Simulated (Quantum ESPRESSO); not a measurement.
# Angle-resolved view of the (111) face of bcc Li (12-atom slab)

How far below the vacuum do the levels of the (111) face of bcc Li (12-atom slab) lie, and where along the normal do they sit?

Program: Quantum ESPRESSO 7.5. Level of theory: DFT, LDA, plane waves, ultrasoft GBRV pseudopotentials, scalar-relativistic. Results are calculated unless marked as measured.

### Step 1. Starting point

Symmetry: Im-3m, No. 229, cubic system. Conventional cell: a = 3.509 Å, b = 3.509 Å, c = 3.509 Å, α = 90.00°, β = 90.00°, γ = 90.00°. Nearest to Li lie 8 Li at 3.04 Å.

### Step 2. The crystal that the slab is cut from: self-consistent run

The crystal itself, as given and without relaxation, is the reference for what the surface changes.

scf.in reads:

```
&control
  calculation = 'scf'
  prefix = 'pes'
  outdir = './tmp'
  pseudo_dir = './pp'
  tprnfor = .true.
  tstress = .true.
/
&system
  ibrav = 0
  nat = 1
  ntyp = 1
  ecutwfc = 40.0
  ecutrho = 200.0
  occupations = 'smearing'
  nbnd = 14
  smearing = 'fd'
  degauss = 0.00367
/
&electrons
  conv_thr = 1e-09
  mixing_beta = 0.5
  electron_maxstep = 120
/
ATOMIC_SPECIES
Li 6.9400 li_lda_v1.4.uspp.F.UPF
CELL_PARAMETERS angstrom
 -1.754650000 1.754650000 1.754650000
 1.754650000 -1.754650000 1.754650000
 1.754650000 1.754650000 -1.754650000
ATOMIC_POSITIONS crystal
Li 0.000000000 0.000000000 0.000000000
K_POINTS automatic
16 16 16 0 0 0
```

The run is started by

```bash
$ OMP_NUM_THREADS=1 mpirun -n 8 pw.x -nk 8 -in scf.in > scf.out
```

The program printed:

```text
Program PWSCF v.7.5 starts

     This program is part of the open-source Quantum ESPRESSO suite
     for quantum simulation of materials; please cite
         "P. Giannozzi et al., J. Phys.:Condens. Matter 21 395502 (2009);
         "P. Giannozzi et al., J. Phys.:Condens. Matter 29 465901 (2017);
         "P. Giannozzi et al., J. Chem. Phys. 152 154105 (2020);
          URL
     in publications or presentations arising from this work. More details at

     Parallel version (MPI & OpenMP), running on       8 processor cores
     Number of MPI processes:                 8
     Threads/MPI process:                     1

     MPI processes distributed on     1 nodes
     9390 MiB available memory on the printing compute node when the environment starts

     Current dimensions of program PWSCF are:
     Max number of different atomic species (ntypx) = 10
     Max number of k-points (npk) =  40000
     Max angular momentum in pseudopotentials (lmaxx) =  4
     Message from routine setup:
     using ibrav=0 with symmetry is DISCOURAGED, use correct ibrav instead

     K-points division:     npool     =       8
     Subspace diagonalization in iterative solution of the eigenvalue problem:
     a serial algorithm will be used

     G-vector sticks info
     --------------------
     sticks:   dense  smooth     PW     G-vecs:    dense   smooth      PW
     Sum         487     399    159                 6963     5017    1253

     Using Slab Decomposition

     bravais-lattice index     =            0
     lattice parameter (alat)  =       5.7431  a.u.
     unit-cell volume          =     145.8237 (a.u.)^3
     number of atoms/cell      =            1
     number of atomic types    =            1
     number of electrons       =         3.00
     number of Kohn-Sham states=           14
     kinetic-energy cutoff     =      40.0000  Ry
     charge density cutoff     =     200.0000  Ry
     scf convergence threshold =      1.0E-09
     mixing beta               =       0.5000
     number of iterations used =            8  plain     mixing
     Exchange-correlation=  SLA  PZ   NOGX NOGC
                           (   1   1   0   0   0   0   0)

     celldm(1)=   5.743148  celldm(2)=   0.000000  celldm(3)=   0.000000
     celldm(4)=   0.000000  celldm(5)=   0.000000  celldm(6)=   0.000000

     crystal axes: (cart. coord. in units of alat)
               a(1) = (  -0.577350   0.577350   0.577350 )
               a(2) = (   0.577350  -0.577350   0.577350 )
               a(3) = (   0.577350   0.577350  -0.577350 )

     reciprocal axes: (cart. coord. in units 2 pi/alat)
               b(1) = ( -0.000000  0.866025  0.866025 )
               b(2) = (  0.866025 -0.000000  0.866025 )
               b(3) = (  0.866025  0.866025  0.000000 )

     PseudoPot. # 1 for Li read from file:
     ./pp/li_lda_v1.4.uspp.F.UPF
     Pseudo is Ultrasoft, Zval =  3.0
     Generated by new atomic code, or converted to UPF format
     Using radial grid of  751 points,  5 beta functions with:
                l(1) =   0
                l(2) =   0
                l(3) =   0
                l(4) =   1
                l(5) =   1
     Q(r) pseudized with 10 coefficients,  rinner =    1.150   1.150   1.150

     atomic species   valence    mass     pseudopotential
     Li                3.00     6.94000     Li( 1.00)

     48 Sym. Ops., with inversion, found

   Cartesian axes

     site n.     atom                  positions (alat units)
         1        Li     tau(   1) = (   0.0000000   0.0000000   0.0000000  )

     number of k points=   145  Fermi-Dirac smearing, width (Ry)=  0.0037

     Number of k-points >= 100: set verbosity='high' to print them.

     Dense  grid:     6963 G-vectors     FFT dimensions: (  25,  25,  25)

     Smooth grid:     5017 G-vectors     FFT dimensions: (  24,  24,  24)

     Estimated max dynamical RAM per process >       8.02 MB

     Estimated total dynamical RAM >      52.29 MB

     Initial potential from superposition of free atoms

     starting charge       2.5492, renormalised to       3.0000
     Starting wfcs are    5 randomized atomic wfcs +    9 random wfcs

     total cpu time spent up to now is        0.4 secs

     per-process dynamical memory:    10.7 Mb

     Self-consistent Calculation

     iteration #  1     ecut=    40.00 Ry     beta= 0.50
     Davidson diagonalization with overlap
     ethr =  1.00E-02,  avg # of iterations =  6.4

     total cpu time spent up to now is        1.1 secs

     total energy              =     -14.30939789 Ry
     estimated scf accuracy    <       0.16731366 Ry

     iteration #  2     ecut=    40.00 Ry     beta= 0.50
     Davidson diagonalization with overlap
     ethr =  5.58E-03,  avg # of iterations =  1.0

     total cpu time spent up to now is        1.4 secs

     total energy              =     -14.29106420 Ry
     estimated scf accuracy    <       0.03027736 Ry

     iteration #  3     ecut=    40.00 Ry     beta= 0.50
     Davidson diagonalization with overlap
     ethr =  1.01E-03,  avg # of iterations =  1.1

     total cpu time spent up to now is        1.7 secs

     total energy              =     -14.29387231 Ry
     estimated scf accuracy    <       0.00009055 Ry

     iteration #  4     ecut=    40.00 Ry     beta= 0.50
     Davidson diagonalization with overlap
     ethr =  3.02E-06,  avg # of iterations =  5.6

     total cpu time spent up to now is        2.3 secs

     total energy              =     -14.29403411 Ry
     estimated scf accuracy    <       0.00000093 Ry

     iteration #  5     ecut=    40.00 Ry     beta= 0.50
     Davidson diagonalization with overlap
     ethr =  3.09E-08,  avg # of iterations =  1.5

     total cpu time spent up to now is        2.6 secs

     total energy              =     -14.29403439 Ry
     estimated scf accuracy    <       0.00000007 Ry

     iteration #  6     ecut=    40.00 Ry     beta= 0.50
     Davidson diagonalization with overlap
     ethr =  2.19E-09,  avg # of iterations =  1.7

     total cpu time spent up to now is        2.9 secs

     total energy              =     -14.29403440 Ry
     estimated scf accuracy    <          2.0E-09 Ry

     iteration #  7     ecut=    40.00 Ry     beta= 0.50
     Davidson diagonalization with overlap
     ethr =  6.52E-11,  avg # of iterations =  1.8

     total cpu time spent up to now is        3.2 secs

     End of self-consistent calculation

     Number of k-points >= 100: set verbosity='high' to print the bands.

     the Fermi energy is     0.6238 ev

!    total energy              =     -14.29403440 Ry
     estimated scf accuracy    <          1.3E-10 Ry
     smearing contrib. (-TS)   =      -0.00032243 Ry
     internal energy E=F+TS    =     -14.29371197 Ry

     The total energy is F=E-TS. E is the sum of the following terms:
     one-electron contribution =      -9.85199002 Ry
     hartree contribution      =       3.66274010 Ry
     xc contribution           =      -3.16552984 Ry
     ewald contribution        =      -4.93893221 Ry

     convergence has been achieved in   7 iterations

     Forces acting on atoms (cartesian axes, Ry/au):

     atom    1 type  1   force =     0.00000000    0.00000000    0.00000000

     Total force =     0.000000     Total SCF correction =     0.000000

     Computing stress (Cartesian axis) and pressure

          total   stress  (Ry/bohr**3)                   (kbar)     P=      -15.61
  -0.00010613   0.00000000   0.00000000          -15.61        0.00        0.00
  -0.00000000  -0.00010613   0.00000000           -0.00      -15.61        0.00
   0.00000000   0.00000000  -0.00010613            0.00        0.00      -15.61

     XML data file, charge density, pseudopotentials, collected wavefunctions

     Called by init_run:

     Called by electrons:

     Called by c_bands:

     Called by *egterg:

     Called by h_psi:
                                        0.00s GPU  (     494 calls)

     General routines

     Parallel routines

=------------------------------------------------------------------------------=
   JOB DONE.
=------------------------------------------------------------------------------=
```

It took 4.1 s on 8 MPI ranks of Arm Neoverse N1, shared host.

This step gave:

| Item | Value |
| --- | --- |
| free energy | -194.4802 eV |
| Fermi energy | 0.6238 eV |
| pressure | -1.561 GPa |

The run ends at a pressure of -1.56 GPa.

(Part 1 of 8 ends here.)

[Logs are printed without paths, hosts, clocks, repeated set-up lines and the standing remarks that a program may print on its own settings, such as how far it seeks lower states.]

[Hosts, paths, dates, database ids (printed as entryN), source tags and the programs' standing remarks are cut or masked in the printed files.]

[Maps of the electrostatic potential energy from the unnamed code leave out the sawtooth potential of an applied field or a dipole correction, so their vacuum need not be flat; work functions include it.]
